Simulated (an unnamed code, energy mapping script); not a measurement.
# Spin model of EuP from collinear orders, part 2 of 3

Wanted: the magnetic order of EuP, its couplings and an estimate of its ordering temperature, by PBE+U (6 eV).

PBE with U = 6 eV on Eu f, ortho-atomic projectors; plane waves, U on orthogonalised atomic orbitals unless named otherwise, collinear spin, no spin–orbit coupling.

So far. Step 4 (Parallel start in cell A (4 atoms)): The run ends ferromagnetic.

## Step 5: Compensated +− start in cell A (4 atoms)

This order reverses 6 of the 12 neighbours at 4.18 Å, 6 of the 6 neighbours at 5.92 Å and 12 of the 24 neighbours at 7.25 Å, counted for an average magnetic atom.

The input, input.yaml:

```yaml
crystal:
  lattice:
    - [0.0, -2.958073339, -2.958073339]
    - [-2.958073339, 0.0, -2.958073339]
    - [2.958073339, 2.958073339, -5.916146678]
  atoms:
    - { symbol: Eu, position: [0.5, 0.5, 0.5], spin: 7.0 }
    - { symbol: Eu, position: [0.0, 0.0, 0.0], spin: -7.0 }
    - { symbol: P, position: [0.75, 0.75, 0.75] }
    - { symbol: P, position: [0.25, 0.25, 0.25] }
magnetization:
  spin_polarized: true
kpoints:
  mp_grid: { grid: [11, 11, 11] }
hamiltonian:
  xc: pbe
  hubbard:
    sites:
      - { species: Eu, l: f, u_eff: 6.0 }
      - { site: 0, l: f, u_eff: 6.0, starting_ns: [{ spin: up, occupation_matrix: eu1_major }, { spin: down, occupation_matrix: eu1_minor }] }
      - { site: 1, l: f, u_eff: 6.0, starting_ns: [{ spin: up, occupation_matrix: eu1_minor }, { spin: down, occupation_matrix: eu1_major }] }
    projectors: ortho-atomic
    occupation_matrices:
      eu1_major:
        matrix:
          - [0.953, 0.0, 0.0, 0.0, 0.0, 0.0, 0.0]
          - [0.0, 0.973, 0.0, 0.0, 0.0, 0.016, 0.0]
          - [0.0, 0.0, 0.973, 0.0, 0.0, 0.0, -0.016]
          - [0.0, 0.0, 0.0, 0.985, 0.0, 0.0, 0.0]
          - [0.0, 0.0, 0.0, 0.0, 0.995, 0.0, 0.0]
          - [0.0, 0.016, 0.0, 0.0, 0.0, 0.965, 0.0]
          - [0.0, 0.0, -0.016, 0.0, 0.0, 0.0, 0.965]
      eu1_minor:
        matrix:
          - [0.003, 0.0, 0.0, 0.0, 0.0, 0.0, 0.0]
          - [0.0, 0.002, 0.0, 0.0, 0.0, -0.001, 0.0]
          - [0.0, 0.0, 0.002, 0.0, 0.0, 0.0, 0.001]
          - [0.0, 0.0, 0.0, 0.001, 0.0, 0.0, 0.0]
          - [0.0, 0.0, 0.0, 0.0, 0.001, 0.0, 0.0]
          - [0.0, -0.001, 0.0, 0.0, 0.0, 0.002, 0.0]
          - [0.0, 0.0, 0.001, 0.0, 0.0, 0.0, 0.002]
scf:
  occupations: { method: fermi_dirac, width: 0.1 }
output:
  eigenvalues: true
  write_density: true
  write_potential: true
  elf: true
  volumetric_format: npy
```

The run is started by

```console
$ dft run input.yaml --threads 4 --pin off --max-ram 8192MiB --backend cpu --events-out ev --progress --plain --runs-dir out
```

Numbers of over 12 decimals in the logs are rounded to 6 here.

Output:

```text
[...]
Crystal: 4 atoms, lattice volume = 103.535 Å³
Basis set: ecut = 420 eV, 1973 PW (Γ)
Bands: 35, of which v1, the nominal top of the filled ones, is band 22 counted from 1 (21 counted from 0)
Symmetry: 4 space group operations
k-points: 366 of 1331
[...]
Starting moments: Σ|m| = 14 μB on 2 of 4 sites
[...]
SCF iter   1: F=—  HF=-19043.088706 eV  |F-HF|=—  |Δ(HF+E_count)|=         —  Δρ=2.50e-1 (↑2.50e-1 ↓2.50e-1)  dr2=4.49e0  dr2_m=5.80e1  M=0.000 μB ∫|m|=14.718 μB  β_m=1.00  ethr=3.10e-3  ⟨swp⟩=6.0  Hψ=59492  notcnv=0  defer=49
[...]
SCF iter  19: F=-19047.142748 eV  HF=-19047.142748 eV  |F-HF|=3.50e-9  |Δ(HF+E_count)|=   1.34e-8  Δρ=2.25e-6 (↑2.25e-6 ↓2.25e-6)  dr2=1.36e-8  dr2_m=1.83e-9  M=0.000 μB ∫|m|=14.039 μB  ethr=2.27e-10  ⟨swp⟩=18.0  Hψ=76101  notcnv=0
SCF 1 converged in 19 iterations: F = -19047.142748 eV  dr2 = 1.36e-8
[...]
SCF converged after 19 iterations
Magnetization: 0.0000 μB (22.0000 up, 22.0000 down)
Absolute magnetization: 14.0415 μB (∫|ρ↑−ρ↓|, with the PAW one-centre terms)
[...]
Per-site moments (μB) at R_I (Å): [(6.741341, 1.220205), (-6.741341, 1.220205), (-6.229945697962499e-17, 1.220205), (2.979325424417242e-17, 1.220205)]
Free energy (F): -19047.142748 eV
[...]
Internal energy: -19047.005477 eV  (E = F + TS)
E sigma→0 (E₀):  -19047.074112 eV
Entropy (-TS):   -0.137271 eV (-34.318 meV/atom)
Fermi energy:    8.735871 eV
[...]
--- Specified on-site occupations, and those of the state reported ---
  electrons in the specified blocks: 13.6440 specified, 13.6342 found
[...]
--- Band table (eV; the first three rows and the last of 732) ---
  k-point 0 ↑: bands = [... 18 lower, 7.7517, 7.7518, 9.9230, 9.9383, 9.9383, 11.8731, 11.8731, 11.8807, ... 9 higher]
  k-point 1 ↑: bands = [... 18 lower, 7.7957, 7.7957, 9.7816, 9.8583, 9.8583, 11.9170, 11.9170, 11.9207, ... 9 higher]
  k-point 2 ↑: bands = [... 18 lower, 7.8985, 7.8985, 9.4382, 9.6558, 9.6558, 11.9920, 12.0340, 12.0340, ... 9 higher]
  k-point 365 ↓: bands = [... 18 lower, 7.7981, 7.8965, 8.1301, 8.1848, 8.5535, 11.6428, 12.3942, 14.3891, ... 9 higher]
Occupation matrices written to <dir>
```

Run time: 50 s. Hardware: 4 threads of Arm Neoverse V1, shared host; peak memory 2.1 GiB; 3.2 min of CPU time.

Spin moment in the sphere by atom:

| atom | spin moment in the sphere (μB) |
| --- | --- |
| Eu1 | 6.74 |
| Eu2 | -6.74 |
| P3 | 0.00 |
| P4 | 0.00 |

The run ends antiferromagnetic, 17.41 meV a magnetic atom below the parallel order of its cell (energies taken at zero occupation width, not the printed F).

Spin density in the ac plane at fractional y = 0.000, with atoms of Eu within 0.2 Å of it.

Values in e/Å³, 24 rows by 14 columns, each cell a mean:
```
-11  -7  -2   0   0   0   0   0   0   0   0   0  -2  -6
 -3  -3  -1   0   0   0   0   0   0   0   0   0   0  -1
  0   0   0   0   0   0   0   0   0   0   0   0   0   0
  0   0   0   0   0   0   0   0   0   0   0   0   0   0
  0   0   0   0   0   0   0   0   0   0   0   0   0   0
  0   0   0   0   0   0   0   0   0   0   0   0   0   0
  0   0   0   0   0   0   0   0   0   0   0   0   0   0
  0   0   0   0   0   0   0   0   0   0   0   0   0   0
  0   0   0   0   0   0   0   0   0   0   0   0   0   0
  0   0   0   0   0   0   0   0   0   0   0   0   0   0
  0   0   0   0   0   0   0   0   0   0   0   0   0   0
  0   0   0   0   0   0   0   0   0   0   0   0   0   0
  0   0   0   0   0   0   0   0   0   0   0   0   0   0
  0   0   0   0   0   0   0   0   0   0   0   0   0   0
  0   0   0   0   0   0   0   0   0   0   0   0   0   0
  0   0   0   0   0   0   0   0   0   0   0   0   0   0
  0   0   0   0   0   0   0   0   0   0   0   0   0   0
  0   0   0   0   0   0   0   0   0   0   0   0   0   0
  0   0   0   0   0   0   0   0   0   0   0   0   0   0
  0   0   0   0   0   0   0   0   0   0   0   0   0   0
  0   0   0   0   0   0   0   0   0   0   0   0   0   0
 -1   0   0   0   0   0   0   0   0   0   0   0  -1  -2
 -7  -3   0   0   0   0   0   0   0   0   0   0  -3  -7
-15  -8  -1   0   0   0   0   0   0   0   0   0  -4 -11
```
Columns run along a (4.2 Å), rows up along c (7.2 Å). Atoms in or near the plane, at fractional coordinates: Eu at (0.00, 0.00).

ELF in the ac plane at fractional y = 0.000, with atoms of Eu within 0.2 Å of it. It is the smooth field of the valence electrons, not physical close to the nuclei.

Values, 24 rows by 14 columns, each cell a mean:
```
0.23 0.47 0.78 0.69 0.25 0.08 0.11 0.17 0.12 0.07 0.23 0.59 0.77 0.56
0.70 0.74 0.78 0.64 0.24 0.10 0.22 0.36 0.33 0.18 0.13 0.35 0.70 0.76
0.71 0.73 0.65 0.45 0.17 0.17 0.45 0.63 0.66 0.53 0.25 0.16 0.36 0.59
0.37 0.41 0.34 0.20 0.14 0.30 0.64 0.76 0.79 0.75 0.57 0.31 0.16 0.22
0.08 0.08 0.08 0.08 0.21 0.49 0.75 0.82 0.83 0.83 0.79 0.65 0.32 0.13
0.11 0.05 0.05 0.10 0.32 0.60 0.79 0.83 0.84 0.84 0.83 0.79 0.61 0.34
0.26 0.11 0.08 0.14 0.38 0.62 0.78 0.82 0.84 0.84 0.84 0.82 0.73 0.56
0.34 0.17 0.09 0.13 0.32 0.53 0.72 0.79 0.82 0.83 0.83 0.81 0.74 0.61
0.32 0.17 0.09 0.10 0.20 0.37 0.59 0.70 0.76 0.78 0.78 0.75 0.68 0.55
0.22 0.12 0.07 0.07 0.10 0.18 0.34 0.47 0.57 0.61 0.62 0.59 0.52 0.40
0.14 0.10 0.08 0.07 0.08 0.10 0.16 0.24 0.33 0.37 0.39 0.38 0.32 0.24
0.11 0.12 0.13 0.14 0.14 0.13 0.12 0.12 0.14 0.16 0.17 0.17 0.15 0.13
0.14 0.20 0.26 0.28 0.29 0.26 0.21 0.16 0.11 0.09 0.09 0.09 0.09 0.10
0.25 0.38 0.50 0.54 0.55 0.54 0.47 0.36 0.21 0.12 0.07 0.07 0.08 0.13
0.37 0.54 0.67 0.71 0.73 0.72 0.68 0.60 0.42 0.25 0.11 0.08 0.10 0.18
0.45 0.64 0.76 0.80 0.82 0.82 0.80 0.75 0.62 0.43 0.20 0.11 0.11 0.21
0.42 0.64 0.78 0.82 0.84 0.84 0.83 0.81 0.72 0.55 0.26 0.12 0.09 0.17
0.25 0.51 0.75 0.82 0.84 0.84 0.84 0.82 0.74 0.56 0.23 0.09 0.05 0.08
0.10 0.24 0.56 0.75 0.83 0.84 0.84 0.82 0.71 0.46 0.15 0.07 0.06 0.06
0.18 0.13 0.25 0.51 0.75 0.80 0.81 0.78 0.59 0.30 0.12 0.15 0.24 0.25
0.58 0.42 0.19 0.20 0.47 0.66 0.72 0.66 0.38 0.17 0.21 0.43 0.62 0.66
0.78 0.73 0.46 0.19 0.17 0.35 0.50 0.45 0.21 0.12 0.35 0.65 0.78 0.78
0.46 0.71 0.72 0.44 0.10 0.10 0.20 0.20 0.10 0.10 0.43 0.73 0.74 0.49
0.06 0.45 0.78 0.62 0.18 0.06 0.09 0.11 0.07 0.07 0.39 0.71 0.70 0.23
```
Columns run along a (4.2 Å), rows up along c (7.2 Å). Atoms in or near the plane, at fractional coordinates: Eu at (0.00, 0.00).

## Step 6: Order 3: parallel, cell B of 4 atoms

The parallel order again, as the reference for this cell.

This run holds the same structure in another cell (c 7.246 → 5.916 Å, α 73.2 → 90.0°, β 73.2 → 90.0°, γ 60.0 → 90.0°).

input.yaml, as its differences from that of step 5:

```diff
@@ -3,9 +3,9 @@
     - [0.0, -2.958073339, -2.958073339]
-    - [-2.958073339, 0.0, -2.958073339]
-    - [2.958073339, 2.958073339, -5.916146678]
+    - [0.0, 2.958073339, -2.958073339]
+    - [5.916146678, 0.0, 0.0]
   atoms:
     - { symbol: Eu, position: [0.5, 0.5, 0.5], spin: 7.0 }
-    - { symbol: Eu, position: [0.0, 0.0, 0.0], spin: -7.0 }
-    - { symbol: P, position: [0.75, 0.75, 0.75] }
-    - { symbol: P, position: [0.25, 0.25, 0.25] }
+    - { symbol: Eu, position: [0.0, 0.0, 0.0], spin: 7.0 }
+    - { symbol: P, position: [0.5, 0.5, 0.0] }
+    - { symbol: P, position: [0.0, 0.0, 0.5] }
 magnetization:
@@ -13,3 +13,3 @@
 kpoints:
-  mp_grid: { grid: [11, 11, 11] }
+  mp_grid: { grid: [9, 9, 7] }
 hamiltonian:
@@ -20,3 +20,3 @@
       - { site: 0, l: f, u_eff: 6.0, starting_ns: [{ spin: up, occupation_matrix: eu1_major }, { spin: down, occupation_matrix: eu1_minor }] }
-      - { site: 1, l: f, u_eff: 6.0, starting_ns: [{ spin: up, occupation_matrix: eu1_minor }, { spin: down, occupation_matrix: eu1_major }] }
+      - { site: 1, l: f, u_eff: 6.0, starting_ns: [{ spin: up, occupation_matrix: eu1_major }, { spin: down, occupation_matrix: eu1_minor }] }
     projectors: ortho-atomic
@@ -45,5 +45 @@
   eigenvalues: true
-  write_density: true
-  write_potential: true
-  elf: true
-  volumetric_format: npy
```

Output:

```text
[...]
Crystal: 4 atoms, lattice volume = 103.535 Å³
Basis set: ecut = 420 eV, 1963 PW (Γ)
Bands: 35, of which v1, the nominal top of the filled ones, is band 22 counted from 1 (21 counted from 0)
Symmetry: 16 space group operations
k-points: 100 of 567
[...]
Starting moments: Σ|m| = 14 μB on 2 of 4 sites
[...]
k-point 0 ↑: bands = [... 18 lower, 7.5986, 7.6667, 7.6694, 7.6694, 7.7331, 7.7331, 7.7876, 9.4498, ... 9 higher]
  k-point 1 ↑: bands = [... 18 lower, 7.5880, 7.6609, 7.6628, 7.6628, 7.7234, 7.7234, 7.7985, 9.4397, ... 9 higher]
  k-point 2 ↑: bands = [... 18 lower, 7.5811, 7.6452, 7.6488, 7.6488, 7.6971, 7.6971, 7.8481, 8.7647, ... 9 higher]
  k-point 99 ↓: bands = [... 18 lower, 13.8056, 13.8126, 14.8944, 14.9862, 16.1051, 16.1958, 16.5166, 16.5799, ... 9 higher]
Occupation matrices written to <dir>
[key lines of the parts left out:]
SCF converged after 18 iterations
Magnetization: 13.2351 μB (28.6176 up, 15.3824 down)
Free energy (F): -19047.106222 eV
Fermi energy:    8.688911 eV
```

Run time: 33 s. Hardware: 4 threads; peak memory 0.92 GiB; 1.9 min of CPU time.

The run ends ferromagnetic. For each magnetic atom its energy differs from the parallel run of the first cell by 1.89 meV, an error that one common reference would have brought in.

## Step 7: Compensated +− start in cell B (4 atoms)

This order reverses 8 of the 12 neighbours at 4.18 Å, 0 of the 6 neighbours at 5.92 Å and 16 of the 24 neighbours at 7.25 Å, counted for an average magnetic atom.

input.yaml, as its differences from that of step 6:

```diff
@@ -7,3 +7,3 @@
     - { symbol: Eu, position: [0.5, 0.5, 0.5], spin: 7.0 }
-    - { symbol: Eu, position: [0.0, 0.0, 0.0], spin: 7.0 }
+    - { symbol: Eu, position: [0.0, 0.0, 0.0], spin: -7.0 }
     - { symbol: P, position: [0.5, 0.5, 0.0] }
@@ -20,3 +20,3 @@
       - { site: 0, l: f, u_eff: 6.0, starting_ns: [{ spin: up, occupation_matrix: eu1_major }, { spin: down, occupation_matrix: eu1_minor }] }
-      - { site: 1, l: f, u_eff: 6.0, starting_ns: [{ spin: up, occupation_matrix: eu1_major }, { spin: down, occupation_matrix: eu1_minor }] }
+      - { site: 1, l: f, u_eff: 6.0, starting_ns: [{ spin: up, occupation_matrix: eu1_minor }, { spin: down, occupation_matrix: eu1_major }] }
     projectors: ortho-atomic
```

Output:

```text
[...]
Crystal: 4 atoms, lattice volume = 103.535 Å³
Basis set: ecut = 420 eV, 1963 PW (Γ)
Bands: 35, of which v1, the nominal top of the filled ones, is band 22 counted from 1 (21 counted from 0)
Symmetry: 8 space group operations
k-points: 100 of 567
[...]
Starting moments: Σ|m| = 14 μB on 2 of 4 sites
[...]
k-point 0 ↑: bands = [... 18 lower, 9.1589, 9.1589, 9.8447, 9.9360, 9.9675, 9.9675, 11.8811, 11.8811, ... 9 higher]
  k-point 1 ↑: bands = [... 18 lower, 9.1349, 9.1349, 9.3727, 9.8398, 9.8398, 9.9128, 11.8032, 12.1877, ... 9 higher]
  k-point 2 ↑: bands = [... 18 lower, 8.5595, 9.0750, 9.0750, 9.6310, 9.6310, 10.1059, 11.4401, 12.8367, ... 9 higher]
  k-point 99 ↓: bands = [... 18 lower, 7.8597, 7.8758, 8.0522, 8.0885, 8.3457, 12.3943, 12.3986, 13.6879, ... 9 higher]
Occupation matrices written to <dir>
[key lines of the parts left out:]
SCF converged after 20 iterations
Magnetization: 0.0000 μB (22.0000 up, 22.0000 down)
Free energy (F): -19047.106962 eV
Fermi energy:    8.711012 eV
```

Elapsed: 16 s, on 4 threads; peak memory 0.9 GiB; 61 s of CPU time.

The run ends antiferromagnetic, 0.37 meV a magnetic atom below the parallel order of its cell (energies taken at zero occupation width, not the printed F).

## Step 8: Run 5 (parallel; cell C, 6 atoms)

A new cell needs its own zero of energy.

input.yaml, as its differences from that of step 7:

```diff
@@ -2,10 +2,12 @@
   lattice:
-    - [0.0, -2.958073339, -2.958073339]
-    - [0.0, 2.958073339, -2.958073339]
-    - [5.916146678, 0.0, 0.0]
+    - [0.0, 2.958073339, 2.958073339]
+    - [-2.958073339, 0.0, -2.958073339]
+    - [-5.916146678, -5.916146678, 5.916146678]
   atoms:
-    - { symbol: Eu, position: [0.5, 0.5, 0.5], spin: 7.0 }
-    - { symbol: Eu, position: [0.0, 0.0, 0.0], spin: -7.0 }
-    - { symbol: P, position: [0.5, 0.5, 0.0] }
+    - { symbol: Eu, position: [0.0, 0.0, 0.0], spin: 7.0 }
+    - { symbol: Eu, position: [0.333333333, 0.666666667, 0.666666667], spin: 7.0 }
+    - { symbol: Eu, position: [0.666666667, 0.333333333, 0.333333333], spin: 7.0 }
+    - { symbol: P, position: [0.666666667, 0.333333333, 0.833333333] }
     - { symbol: P, position: [0.0, 0.0, 0.5] }
+    - { symbol: P, position: [0.333333333, 0.666666667, 0.166666667] }
 magnetization:
@@ -13,3 +15,3 @@
 kpoints:
-  mp_grid: { grid: [9, 9, 7] }
+  mp_grid: { grid: [11, 11, 4] }
 hamiltonian:
@@ -20,3 +22,4 @@
       - { site: 0, l: f, u_eff: 6.0, starting_ns: [{ spin: up, occupation_matrix: eu1_major }, { spin: down, occupation_matrix: eu1_minor }] }
-      - { site: 1, l: f, u_eff: 6.0, starting_ns: [{ spin: up, occupation_matrix: eu1_minor }, { spin: down, occupation_matrix: eu1_major }] }
+      - { site: 1, l: f, u_eff: 6.0, starting_ns: [{ spin: up, occupation_matrix: eu1_major }, { spin: down, occupation_matrix: eu1_minor }] }
+      - { site: 2, l: f, u_eff: 6.0, starting_ns: [{ spin: up, occupation_matrix: eu1_major }, { spin: down, occupation_matrix: eu1_minor }] }
     projectors: ortho-atomic
```

Output:

```text
[...]
Crystal: 6 atoms, lattice volume = 155.302 Å³
Basis set: ecut = 420 eV, 2981 PW (Γ)
Bands: 53, of which v1, the nominal top of the filled ones, is band 33 counted from 1 (32 counted from 0)
Symmetry: 12 space group operations
k-points: 138 of 484
[...]
Starting moments: Σ|m| = 21 μB on 3 of 6 sites
[...]
k-point 0 ↑: bands = [... 29 lower, 7.5737, 7.5737, 7.6669, 7.6669, 7.6677, 7.6714, 7.6714, 8.0005, ... 16 higher]
  k-point 1 ↑: bands = [... 29 lower, 7.6147, 7.6147, 7.6569, 7.6569, 7.6680, 7.6702, 7.6723, 7.8635, ... 16 higher]
  k-point 2 ↑: bands = [... 29 lower, 7.6314, 7.6314, 7.6689, 7.6689, 7.6726, 7.7490, 7.7490, 7.8126, ... 16 higher]
  k-point 137 ↓: bands = [... 29 lower, 14.9588, 15.0587, 15.3480, 15.4829, 15.6737, 16.1993, 16.3137, 16.5157, ... 16 higher]
Occupation matrices written to <dir>
[key lines of the parts left out:]
SCF converged after 20 iterations
Magnetization: 19.8337 μB (42.9169 up, 23.0831 down)
Free energy (F): -28570.661969 eV
Fermi energy:    8.688911 eV
```

The job ended after 2.2 min (4 threads; peak memory 2 GiB).

The run ends ferromagnetic. For each magnetic atom its energy differs from the parallel run of the first cell by 0.15 meV, an error that one common reference would have brought in.

## Step 9: Uncompensated ++− start in cell C (6 atoms)

This order reverses 4 of the 12 neighbours at 4.18 Å, 4 of the 6 neighbours at 5.92 Å and 12 of the 24 neighbours at 7.25 Å, counted for an average magnetic atom.

input.yaml, as its differences from that of step 8:

```diff
@@ -8,3 +8,3 @@
     - { symbol: Eu, position: [0.333333333, 0.666666667, 0.666666667], spin: 7.0 }
-    - { symbol: Eu, position: [0.666666667, 0.333333333, 0.333333333], spin: 7.0 }
+    - { symbol: Eu, position: [0.666666667, 0.333333333, 0.333333333], spin: -7.0 }
     - { symbol: P, position: [0.666666667, 0.333333333, 0.833333333] }
@@ -23,3 +23,3 @@
       - { site: 1, l: f, u_eff: 6.0, starting_ns: [{ spin: up, occupation_matrix: eu1_major }, { spin: down, occupation_matrix: eu1_minor }] }
-      - { site: 2, l: f, u_eff: 6.0, starting_ns: [{ spin: up, occupation_matrix: eu1_major }, { spin: down, occupation_matrix: eu1_minor }] }
+      - { site: 2, l: f, u_eff: 6.0, starting_ns: [{ spin: up, occupation_matrix: eu1_minor }, { spin: down, occupation_matrix: eu1_major }] }
     projectors: ortho-atomic
```

Output:

```text
[...]
Crystal: 6 atoms, lattice volume = 155.302 Å³
Basis set: ecut = 420 eV, 2981 PW (Γ)
Bands: 53, of which v1, the nominal top of the filled ones, is band 33 counted from 1 (32 counted from 0)
Symmetry: 4 space group operations
k-points: 138 of 484
[...]
Starting moments: Σ|m| = 21 μB on 3 of 6 sites
[...]
k-point 0 ↑: bands = [... 29 lower, 7.6643, 8.0242, 8.0985, 8.0985, 8.4026, 8.4026, 10.0613, 10.0830, ... 16 higher]
  k-point 1 ↑: bands = [... 29 lower, 7.6643, 7.9085, 7.9085, 8.1845, 8.6901, 8.6901, 9.6287, 9.8261, ... 16 higher]
  k-point 2 ↑: bands = [... 29 lower, 7.6643, 7.7540, 7.7540, 8.5556, 9.0143, 9.0143, 9.0469, 9.4807, ... 16 higher]
  k-point 137 ↓: bands = [... 29 lower, 8.9568, 9.1071, 10.1526, 12.0452, 13.3672, 14.1165, 14.5849, 14.7185, ... 16 higher]
Occupation matrices written to <dir>
[key lines of the parts left out:]
SCF converged after 17 iterations
Magnetization: 6.6405 μB (36.3203 up, 29.6797 down)
Free energy (F): -28570.712629 eV
Fermi energy:    8.715075 eV
```

Wall time 89 s (4 threads); peak memory 2 GiB.

The run ends ferrimagnetic, 18.85 meV a magnetic atom below the parallel order of its cell (energies taken at zero occupation width, not the printed F).

(Part 2 of 3 ends here.)

[Logs and program files are shortened in this print: banners, set-up blocks, solver, clock and traceback lines can be left out without a mark of their own.]

[Logs are printed without paths, hosts, clocks, repeated set-up lines and the standing remarks that a program may print on its own settings, such as how far it seeks lower states.]

[Hosts, paths, dates, database ids (printed as entryN), source tags and the programs' standing remarks are cut or masked in the printed files.]

[Where a cell is said to come from a database of computed structures, the database is the Materials Project.]
